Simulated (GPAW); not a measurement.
## TiSe2: optical spectrum from first principles

Aim: the dielectric function of TiSe2, and the optical constants that follow from it. The cell comes from an older database entry, whose edges can differ from later determinations, mostly by under a per cent.

Method: DFT, PBE, plane-wave PAW (GPAW data sets), scalar-relativistic, RPA, optical limit, in GPAW 26.7.0.

## (1) The structure

The structure is trigonal, space group P-3m1 (No. 164). The conventional cell has a = 3.536 Å, b = 3.536 Å, c = 6.004 Å, α = 90.00°, β = 90.00°, γ = 120.00°. Nearest to Se lie 3 Ti at 2.55 Å. Ti has 6 Se at 2.55 Å nearest. Farther neighbours and most contacts between anions are not listed.

## (2) Ground state

First the ground state: is it a metal or has it a gap?

This step: DFT, PBE, plane-wave PAW (GPAW data sets), scalar-relativistic, ground state (GPAW 26.7.0).

File gs.py:

```python
from ase import Atoms
from ase.dft.bandgap import bandgap
from gpaw import GPAW, PW, FermiDirac

atoms = Atoms(['Se', 'Se', 'Ti'],
              cell=[[3.536000000000, 0.000000000000, 0.000000000000],
                    [-1.768000000000, 3.062265827800, 0.000000000000],
                    [0.000000000000, 0.000000000000, 6.004000000000]],
              scaled_positions=[[0.666666666700, 0.333333333300, 0.744800000000],
                                [0.333333333300, 0.666666666700, 0.255200000000],
                                [0.000000000000, 0.000000000000, 0.000000000000]],
              pbc=[True, True, True])
atoms.calc = GPAW(mode=PW(500), xc='PBE', kpts={'size': (9, 9, 4), 'gamma': True},
                  occupations=FermiDirac(0.05), maxiter=150, txt='gs.txt')
print('energy (eV)', atoms.get_potential_energy())
print('Fermi level (eV)', atoms.calc.get_fermi_level())
print('valence electrons', atoms.calc.get_number_of_electrons())
print('gap (eV)', bandgap(atoms.calc, output=None)[0])
print('direct gap (eV)', bandgap(atoms.calc, direct=True, output=None)[0])
atoms.calc.write('gs.gpw')
```

Started as:

```bash
$ OMP_NUM_THREADS=1 python gs.py
```

Numbers of over 12 decimals in the logs are rounded to 6 here.

What it wrote:

```text
__  _  _
 | _ |_)|_||  |
 |__||  | ||/\| - 26.7.0

Versions:
  Python: 3.12.14
  ASE:    3.29.0
  Numpy:  2.5.5
  Scipy:  1.18.1
  Libxc:  7.0.0

Input parameters:
  mode=PW(ecut=500.0),
  kpts=MonkhorstPack(size=(9, 9, 4), gamma=True),
  maxiter=150,
  occupations=Occupations(name='fermi-dirac', width=0.05, fixmagmom=False),
  xc=XC(name='PBE')

Diagonalizing LCAO Hamiltonian
Converting LCAO to pw mode

            Se

         Se

       Ti

Atoms  # Å, Bohr magnetons
|   | symbol |         x |        y |        z |    initial magnetic moments |
| 0 |     Se |  1.768000 | 1.020755 | 4.471779 | ( 0.0000,  0.0000,  0.0000) |
| 1 |     Se | -0.000000 | 2.041511 | 1.532221 | ( 0.0000,  0.0000,  0.0000) |
| 2 |     Ti |  0.000000 | 0.000000 | 0.000000 | ( 0.0000,  0.0000,  0.0000) |

Unit cell  # Å
| periodic |         x |        y |        z |  lengths |     angles |
|      yes |  3.536000 | 0.000000 | 0.000000 | 3.536000 |  90.000000 |
|      yes | -1.768000 | 3.062266 | 0.000000 | 3.536000 |  90.000000 |
|      yes |  0.000000 | 0.000000 | 6.004000 | 6.004000 | 120.000000 |

Number of symmetries: 12
Symmetry operations  # r_c * U_cc + t_c -> r_c
|    | kind |            matrix            |
|  0 |  σ   |  1, 1, 0,  0,-1, 0,  0, 0, 1 |
|  1 |  S6  |  1, 1, 0, -1, 0, 0,  0, 0,-1 |
|  2 |  E   |  1, 0, 0,  0, 1, 0,  0, 0, 1 |
|  3 |  C2  |  1, 0, 0, -1,-1, 0,  0, 0,-1 |
|  4 |  C2  |  0, 1, 0,  1, 0, 0,  0, 0,-1 |
|  5 |  C3  |  0, 1, 0, -1,-1, 0,  0, 0, 1 |
|  6 |  S6  |  0,-1, 0,  1, 1, 0,  0, 0,-1 |
|  7 |  σ   |  0,-1, 0, -1, 0, 0,  0, 0, 1 |
|  8 |  σ   | -1, 0, 0,  1, 1, 0,  0, 0, 1 |
|  9 |  i   | -1, 0, 0,  0,-1, 0,  0, 0,-1 |
| 10 |  C3  | -1,-1, 0,  1, 0, 0,  0, 0, 1 |
| 11 |  C2  | -1,-1, 0,  0, 1, 0,  0, 0,-1 |

BZ-sampling:
  Number of BZ points: 324
  Number of IBZ points: 43

  Monkhorst-Pack size: [9, 9, 4]
  Monkhorst-Pack shift: [0.0, 0.0, 0.125]

K-points  # in reciprocal-cell coordinates
|     |                                coordinates |     weight |
|   0 | (  0.00000000,   0.00000000,   0.00000000) | 0.00308642 |
|   1 | (  0.00000000,   0.00000000,   0.25000000) | 0.00617284 |
|   2 | (  0.00000000,   0.00000000,   0.50000000) | 0.00308642 |
|   3 | (  0.11111111,   0.00000000,  -0.25000000) | 0.01851852 |
|   4 | (  0.11111111,   0.00000000,   0.00000000) | 0.01851852 |
|   5 | (  0.11111111,   0.00000000,   0.25000000) | 0.01851852 |
|   6 | (  0.11111111,   0.00000000,   0.50000000) | 0.01851852 |
|   7 | (  0.22222222,  -0.11111111,   0.00000000) | 0.01851852 |
|   8 | (  0.22222222,  -0.11111111,   0.25000000) | 0.03703704 |
|   9 | (  0.22222222,  -0.11111111,   0.50000000) | 0.01851852 |
| ... |                                            |            |
|  42 | (  0.44444444,   0.44444444,   0.50000000) | 0.01851852 |

Plane wave coefficients: 1672
Cutoff: 500.0 eV

Spin-components: 1 (collinear spins)
Bands:           19
Projectors:      16
Spin-degeneracy: 2
Datatype:        complex128

Parallelization:
  kpt:    1
  domain: 1
  band:   1

Density:
  Valence electrons: 24.0
  Components: 1
  Grid points: [20 20 32]
  Charge: 0.0  # |e|

Potential:
  Grid points: [20 20 32]

species:
  Se:
    name:    Selenium
    id:
    Z:       34.0
    valence: 6
    core:    28
    charge:  0.0  # [|e|]
    compensation charges:
      type: gauss
      rc: 0.27  # [Å]
      lmax: 2
    cutoffs:
      filter: 1.77  # [Å]
      core: 2.67  # [Å]
    projectors
    | kind |    occ | energy [eV] | rcut [Å] |
    |   4s |  2.000 |     -17.277 |    0.847 |
    |   4p |  4.000 |      -6.512 |    1.005 |
    |    s |        |       9.935 |    0.847 |
    |    p |        |      20.699 |    1.005 |
    |    d |        |       0.000 |    0.847 |

    Using partial waves for Se as LCAO basis

  Ti:
    name:    Titanium
    id:
    Z:       22.0
    valence: 12
    core:    10
    charge:  0.0  # [|e|]
    compensation charges:
      type: gauss
      rc: 0.38  # [Å]
      lmax: 2
    cutoffs:
      filter: 2.23  # [Å]
      core: 1.02  # [Å]
    projectors
    | kind |    occ | energy [eV] | rcut [Å] |
    |   3s |  2.000 |     -62.623 |    1.270 |
    |   4s |  2.000 |      -4.466 |    1.270 |
    |   3p |  6.000 |     -38.862 |    1.058 |
    |   4p |  0.000 |      -1.466 |    1.058 |
    |   3d |  2.000 |      -4.258 |    1.058 |
    |    d |        |      22.953 |    1.058 |

    Using partial waves for Ti as LCAO basis

Reference energy: -155431.078543  # eV

eigensolver:
  PPCG
  Converge bands: occupied
  niter=2

density mixing:
  MSR1-Mixer
  Pratt-step length: 0.05
  Maximum mixing coefficient: 0.75
  Old densities: 10
  SVD Regularization: 0.005
  Good broyden scale: 1.0
  Trust region scale: 1.0
  Backstep threshold: 4.0
  History deletion threshold: 6.0
  Fourier metric: weight=20.0, sigma=0.015

occupation numbers:
  Fermi-Dirac:
    width: 0.0500  # eV

poisson solver:
  ecut: 4000.0  # eV

xc functional:
  name: PBE with 2 nearest neighbor stencil

convergence criteria:
- Maximum [total energy] change in last 3 cyles: 0.0005 eV / valence electron
- Maximum integral of absolute [dens]ity change: 0.0001 electrons / valence electron
- Maximum integral of absolute [eigenst]ate change: 4e-08 eV^2 / valence electron
maximum number of iterations: 150

SCF iterations
|iter     |      energy | eigst |  dens |
|iter:   1||  -17.343327 | -0.08 |       |
|iter:   2||  -17.216066 | -2.29 | -1.14 |
|iter:   3||  -16.975748 | -1.83 | -1.20 |
|iter:   4||  -16.965509 | -2.51 | -1.50 |
|iter:   5||  -16.975437c| -2.97 | -1.83 |
|iter:   6||  -16.969506c| -3.56 | -2.08 |
|iter:   7||  -16.969522c| -5.15 | -3.05 |
|iter:   8||  -16.969528c| -6.10 | -3.48 |
|iter:   9||  -16.969528c| -7.39 | -4.24c|
|iter:  10||  -16.969528c| -7.89c| -4.92c|

Converged in 10 steps
SCF loop duration: 18.188 s (1.819 s/step)
Energy contributions relative to reference atoms: (reference = -155431.078543)

Energy contributions:
  Kinetic:          25.447556
  Coulomb:         -26.353281
  Zero:             -0.057511
  External:          0.000000
  Xc:              -16.002940
  Entropy:          -0.006704
  Spinorbit:         0.000000
  ----------------------------
  Free energy:     -16.972880
  Extrapolated:    -16.969528

dipole moment: (-5.637959, -9.765232, -19.146102)  # |e|*Ang

Fermi level: 6.357
Eigenvalues  # (at kpt = [0.000, 0.000, 0.000])
| band index |      eig [eV] | occ [0-2] |
|          0 |       -51.248 |     2.000 |
|          1 |       -27.481 |     2.000 |
|          2 |       -27.473 |     2.000 |
|          3 |       -27.473 |     2.000 |
|          4 |        -7.609 |     2.000 |
|          5 |        -6.179 |     2.000 |
|          6 |         0.993 |     2.000 |
|          7 |         4.029 |     2.000 |
|          8 |         4.029 |     2.000 |
|          9 |         6.518 |     0.077 |
|         10 |         6.809 |     0.000 |
|         11 |         6.809 |     0.000 |
|         12 |         6.809 |     0.000 |
|         13 |         6.809 |     0.000 |
|         14 |         7.002 |     0.000 |
|         15 |         9.666 |     0.000 |
|         16 |         9.666 |     0.000 |
|        ... |               |           |
|         18 |        12.189 |     0.000 |

No gap
No difference between direct/indirect transitions

--- standard output ---
energy (eV) -16.969528
Fermi level (eV) 6.357190
valence electrons 24.0
gap (eV) 0.0
direct gap (eV) 0.0
```

It took 20 s on 1 thread of Arm Neoverse V1, shared host; peak memory 0.17 GiB.

This step gave:

```
energy       : -16.97 eV
Fermi energy : 6.357 eV
electrons    : 24
```

There are states at the Fermi level within the smearing, so the occupations stay smeared and the carriers get a Drude term.

## (3) Bands for the response

At the fixed density, many empty bands are solved on the mesh of the response, since the spectrum sums over them.

This step: DFT, PBE, plane-wave PAW (GPAW data sets), scalar-relativistic, bands at fixed density (GPAW 26.7.0).

File nscf.py:

```python
from ase.dft.bandgap import bandgap
from gpaw import GPAW, FermiDirac

calc = GPAW('gs.gpw').fixed_density(kpts={'size': (12, 12, 5), 'gamma': True}, nbands=49, convergence={'bands': 43},
                                    occupations=FermiDirac(0.05), txt='nscf.txt')
print('gap (eV)', bandgap(calc, output=None)[0])
print('direct gap (eV)', bandgap(calc, direct=True, output=None)[0])
print('top band over the Fermi level (eV)', min(calc.get_eigenvalues(kpt=k)[42] for k in range(len(calc.get_ibz_k_points()))) - calc.get_fermi_level())
calc.write('full.gpw', mode='all')
```

Started as:

```bash
$ OMP_NUM_THREADS=1 python nscf.py
```

What it wrote:

```text
Diagonalizing LCAO Hamiltonian
Converting LCAO to pw mode
convergence criteria:
- Maximum integral of absolute [eigenst]ate change: 4e-08 eV^2 / valence electron
maximum number of iterations: 150

SCF iterations
|iter     |      energy | eigst |  dens |
|iter:   1||             | +3.44 |       |
|iter:   2||             | +2.09 |       |
|iter:   3||             | +1.14 |       |
|iter:   4||             | -0.03 |       |
|iter:   5||             | -1.01 |       |
|iter:   6||             | -1.95 |       |
|iter:   7||             | -2.71 |       |
|iter:   8||             | -3.58 |       |
|iter:   9||             | -4.36 |       |
|iter:  10||             | -5.22 |       |
|iter:  11||             | -5.95 |       |
|iter:  12||             | -6.74 |       |
|iter:  13||             | -7.36 |       |
|iter:  14||             | -7.87c|       |
SCF steps: 14
  __  _  _
 | _ |_)|_||  |
 |__||  | ||/\| - 26.7.0

Versions:
  Python: 3.12.14
  ASE:    3.29.0
  Numpy:  2.5.5
  Scipy:  1.18.1
  Libxc:  7.0.0

Input parameters:
  mode=PW(ecut=500.0),
  convergence={'bands': 43},
  gpts=array([20, 20, 32]),
  kpts=MonkhorstPack(size=(12, 12, 5), gamma=True),
  maxiter=150,
  nbands=49,
  occupations=Occupations(name='fermi-dirac', width=0.05, fixmagmom=False),
  parallel={},
  xc=XC(name='PBE')

--- standard output ---
gap (eV) 0.0
direct gap (eV) 0.0
top band over the Fermi level (eV) 25.939905
```

Wall time 1.9 min (1 thread); peak memory 0.29 GiB.

## (4) Dielectric function, RPA

Transitions between filled and empty bands, summed over the zone, give the optical response, so mesh, band count and broadening shape it.

The induced potential is part of this response.

This step: DFT, PBE, plane-wave PAW (GPAW data sets), scalar-relativistic, RPA, optical limit (GPAW 26.7.0).

File df.py:

```python
from gpaw.response.df import DielectricFunction

df = DielectricFunction('full.gpw', frequencies={'type': 'nonlinear', 'domega0': 0.03, 'omega2': 8},
                        ecut=50,
                        eta=0.15,
                        nbands=43,
                        rate=0.05,
                        txt='df.txt')
for direction in ['x', 'z']:
    df.get_dielectric_function(xc='RPA', direction=direction, filename=f'df_{direction}.csv')
```

Started as:

```bash
$ OMP_NUM_THREADS=1 python df.py
```

What it wrote:

```text
Using integrator: PointIntegrator
NonLinearFrequencyDescriptor(from 0.000 to 89.005 eV, 530 points)
Nonperiodic BCs:  [False False False]
Using integrator: PointIntegrator
NonLinearFrequencyDescriptor(from 0.000 to 89.005 eV, 530 points)
Nonperiodic BCs:  [False False False]
Using integrator: PointIntegrator

Calculating chi0 body with:
    Ground state adapter containing:
    Number of spins: 1
    Number of kpoints: 720
    Number of irreducible kpoints: 81
    Number of completely occupied states: 9
    Number of partially occupied states: 15

    Linear response parametrization:
    q_c: [0.0, 0.0, 0.0]
    Number of frequency points: 530
    Planewave cutoff: 50.0
    Number of bands: 43
    Number of planewaves: 43
    Broadening (eta): 0.15

Integrating chi0 body.

Symmetries of q_c:
    Direct symmetries (Uq -> q): 12
    Indirect symmetries (TUq -> q): 0
In total 12 allowed symmetries.

81 groups of equivalent kpoints. 88.75% reduction.

Integral kind: spectral function

Calculating chi0 optical extensions with:
    Ground state adapter containing:
    Number of spins: 1
    Number of kpoints: 720
    Number of irreducible kpoints: 81
    Number of completely occupied states: 9
    Number of partially occupied states: 15

    Linear response parametrization:
    Number of frequency points: 530
    Planewave cutoff: 50.0
    Number of bands: 43
    Number of planewaves: 43
    Broadening (eta): 0.15
Integrating chi0 head and wings.

Symmetries of q_c:
    Direct symmetries (Uq -> q): 12
    Indirect symmetries (TUq -> q): 0
In total 12 allowed symmetries.

81 groups of equivalent kpoints. 88.75% reduction.

Integral kind: spectral function wings

Calculating drude chi0 with:
    Number of frequency points:530
    Plasma frequency decay rate: 0.05 eV

    Ground state adapter containing:
    Number of spins: 1
    Number of kpoints: 720
    Number of irreducible kpoints: 81
    Number of completely occupied states: 9
    Number of partially occupied states: 15

Symmetries of q_c:
    Direct symmetries (Uq -> q): 12
    Indirect symmetries (TUq -> q): 0
In total 12 allowed symmetries.

81 groups of equivalent kpoints. 88.75% reduction.

Integral kind: intraband
Plasma frequency:
[[1.64+0.j 0.  +0.j 0.  +0.j]
 [0.  +0.j 1.64+0.j 0.  +0.j]
 [0.  +0.j 0.  +0.j 0.83-0.j]]
```

The job ended after 22 s (1 thread; peak memory 0.28 GiB).

The Im ε has structure finer than the step of the table below, so its rows give means over 0.5 eV, whole bins alone (the curve runs from 0.305 to 14.0 eV). Peaks (eV: height): E ∥ x 1.25: 25.8; E ∥ z 0.59: 4.85, 1.14: 5.71, 3.34: 5.31, 5.03: 5.33, 8.45: 7.02.

Sum at mesh points, not converged in k. The Im ε by photon energy; means over each step:

```csv
photon energy (eV),E ∥ x,E ∥ z
1.0,23.5,4.91
1.5,20.3,5.10
2.0,10.1,4.29
2.5,8.12,3.59
3.0,8.66,4.36
3.5,9.45,4.87
4.0,9.30,4.75
4.5,8.34,4.95
5.0,6.52,5.18
5.5,5.14,4.68
6.0,3.73,3.84
6.5,2.41,3.74
7.0,2.16,3.53
7.5,2.49,3.86
8.0,3.52,5.02
8.5,4.02,6.61
9.0,4.24,5.68
9.5,3.98,4.48
10.0,2.92,3.07
10.5,2.64,2.97
11.0,2.57,2.86
11.5,2.31,2.59
12.0,1.97,2.22
12.5,1.66,2.02
13.0,1.68,2.07
13.5,1.54,1.99
```

Values under 1 per cm are given as 1; sum at mesh points, not converged in k. Absorption coefficient against photon energy:

```csv
photon energy (eV),E ∥ x (1/cm),E ∥ z (1/cm)
0.492,55174,33585
1.010,2.4e5,81863
1.486,5.0e5,1.5e5
1.985,4.1e5,1.6e5
2.508,4.0e5,1.7e5
3.018,4.9e5,2.5e5
3.510,6.5e5,3.6e5
3.980,7.9e5,4.1e5
4.516,9.5e5,4.9e5
4.981,1.0e6,6.0e5
5.515,1.0e6,6.8e5
6.021,1.0e6,6.5e5
6.494,8.3e5,6.7e5
6.985,6.4e5,6.7e5
7.496,6.1e5,6.8e5
8.026,8.7e5,9.3e5
8.516,1.0e6,1.5e6
9.023,1.3e6,1.6e6
9.483,1.5e6,1.7e6
10.026,1.4e6,1.4e6
10.519,1.3e6,1.4e6
11.029,1.4e6,1.4e6
11.479,1.5e6,1.5e6
12.023,1.4e6,1.4e6
12.504,1.3e6,1.4e6
13.000,1.4e6,1.4e6
13.512,1.4e6,1.5e6
```

The reflectivity at normal incidence has structure finer than the step of the table below, so its rows give means over 0.5 eV, whole bins alone (the curve runs from 0.305 to 14.0 eV). Peaks (eV: height): E ∥ x 1.49: 55.2, 5.97: 41.3, 9.62: 34.1; E ∥ z 1.08: 29.4, 3.30: 25.5, 6.55: 19.9, 9.55: 38.1, 11.63: 29.1, 13.77: 27.8.

Sum at mesh points, not converged in k. Table of reflectivity at normal incidence by photon energy; means over each step:

```csv
photon energy (eV),E ∥ x (%),E ∥ z (%)
1.0,51.7,28.5
1.5,53.0,26.0
2.0,39.6,23.4
2.5,32.8,21.7
3.0,33.8,23.9
3.5,36.4,23.8
4.0,38.1,23.3
4.5,40.3,23.7
5.0,40.5,24.4
5.5,38.2,23.1
6.0,39.3,19.7
6.5,27.8,19.0
7.0,15.5,18.1
7.5,13.7,19.5
8.0,18.9,23.7
8.5,22.6,31.3
9.0,26.5,33.6
9.5,32.2,36.9
10.0,30.0,31.1
10.5,26.7,26.6
11.0,27.5,26.9
11.5,29.2,28.6
12.0,29.1,26.3
12.5,27.1,24.8
13.0,24.4,23.0
13.5,25.2,26.3
```

Sum at mesh points, not converged in k. The Im ε, E ∥ x by photon energy; read off at these points:

```csv
photon energy (eV),without local fields,with local fields
0.500,11.1,10.8
0.750,22.8,22.1
1.000,23.5,22.5
1.212,26.7,25.7
1.250,26.6,25.8
1.500,21.7,21.6
1.750,12.1,12.3
2.000,9.77,9.90
2.250,8.44,8.56
2.500,7.96,7.84
2.750,8.85,8.61
3.000,8.81,8.46
3.250,9.87,9.28
3.500,10.0,9.36
3.636,10.3,9.57
3.750,10.0,9.37
4.000,10.2,9.40
4.250,9.70,9.17
4.500,8.53,8.24
4.750,7.55,7.45
5.000,6.59,6.60
5.250,5.53,5.56
5.500,5.22,5.25
5.750,4.67,4.69
6.000,3.68,3.69
6.250,2.78,2.73
6.500,2.52,2.47
6.750,2.08,2.05
7.000,2.24,2.18
7.250,2.32,2.23
7.500,2.58,2.43
7.750,3.20,2.94
8.000,4.00,3.59
8.250,4.43,3.86
8.500,4.75,3.97
8.750,5.14,4.31
9.000,5.12,4.22
9.250,5.40,4.35
9.284,5.52,4.47
9.500,4.89,4.06
9.750,3.84,3.12
10.000,3.88,2.98
10.250,3.61,2.64
10.500,3.83,2.64
10.750,3.85,2.68
11.000,3.67,2.57
11.250,3.36,2.48
11.500,2.95,2.32
11.750,2.67,2.12
12.000,2.38,1.96
12.250,2.22,1.83
12.500,2.02,1.61
12.750,2.11,1.62
13.000,2.15,1.74
13.250,1.89,1.61
13.500,1.81,1.55
13.750,1.70,1.46
```

Sum at mesh points, not converged in k. Loss function −Im 1/ε at q → 0 against energy loss; read off at these points:

```csv
energy loss (eV),E ∥ x,E ∥ z
0.50,0.0178,0.0392
1.00,0.0277,0.0455
1.50,0.0463,0.0796
2.00,0.0982,0.0794
2.50,0.103,0.0745
3.00,0.0943,0.0766
3.50,0.0957,0.109
4.00,0.103,0.107
4.50,0.121,0.115
5.00,0.145,0.132
5.50,0.180,0.175
6.00,0.218,0.202
6.50,0.383,0.172
6.76,0.488,0.188
7.00,0.422,0.190
7.50,0.280,0.153
8.00,0.224,0.135
8.50,0.229,0.135
9.00,0.236,0.175
9.50,0.238,0.201
10.00,0.320,0.303
10.50,0.373,0.327
11.00,0.378,0.345
11.50,0.396,0.364
12.00,0.456,0.433
12.50,0.560,0.476
13.00,0.555,0.478
13.50,0.607,0.479
```

From ε follow the optical constants at some laser and lamp lines:

```csv
wavelength (nm),n x,k x,R (%) x,1/α x,n z,k z,R (%) z,1/α z
1550,5.06,2.261,51.6,55 nm,3.04,0.690,27.6,179 nm
1064,4.54,2.800,52.9,30 nm,2.97,0.954,28.8,89 nm
800,2.97,3.239,54.8,20 nm,2.62,0.986,25.5,65 nm
633,2.42,2.097,39.9,24 nm,2.57,0.819,23.3,62 nm
532,2.40,1.690,33.4,25 nm,2.42,0.748,21.0,57 nm
308,2.36,1.999,38.2,12 nm,2.38,1.034,23.8,24 nm
193,0.99,1.294,29.7,12 nm,1.95,0.970,19.1,16 nm
```

In reflection the computed colour is grey: x = 0.324, y = 0.329, luminous reflectivity 29 %.

## (5) Outcome

In words: At this level (PBE, RPA) TiSe2 is a metal. The mesh is too coarse to trust the carriers' weight, the reflectivity or the colour to better than tens of per cent. In reflection the computed colour is grey: x = 0.324, y = 0.329, luminous reflectivity 29 %. The carriers' damping of 0.05 eV is typed, not computed; it shapes the response at the lowest energies. The run has no spin polarisation; magnetic order or correlation, untested here, could change the spectrum. In this version of GPAW the matrix elements of the optical limit are incomplete, which can lower ε − 1 by up to a tenth where first-row anions or d states rule, and shift it by more in d metals. GPAW's carrier term has the form −ωp²/(ω + i·rate)², which damps like twice the rate and fails at low energy, so the curves leave the lowest energies out. The sum runs over mesh points 0.21 Å⁻¹ apart with no interpolation, so peaks are partly noise of the mesh, and the Drude plasma energy, a sum over the Fermi surface, isn't converged.

[Machine, clock and banner lines and Python warnings are left out of the logs.]

[Logs are printed without paths, hosts, clocks, repeated set-up lines and the standing remarks that a program may print on its own settings, such as how far it seeks lower states.]

[Hosts, paths, dates, database ids (printed as entryN), source tags and the programs' standing remarks are cut or masked in the printed files.]
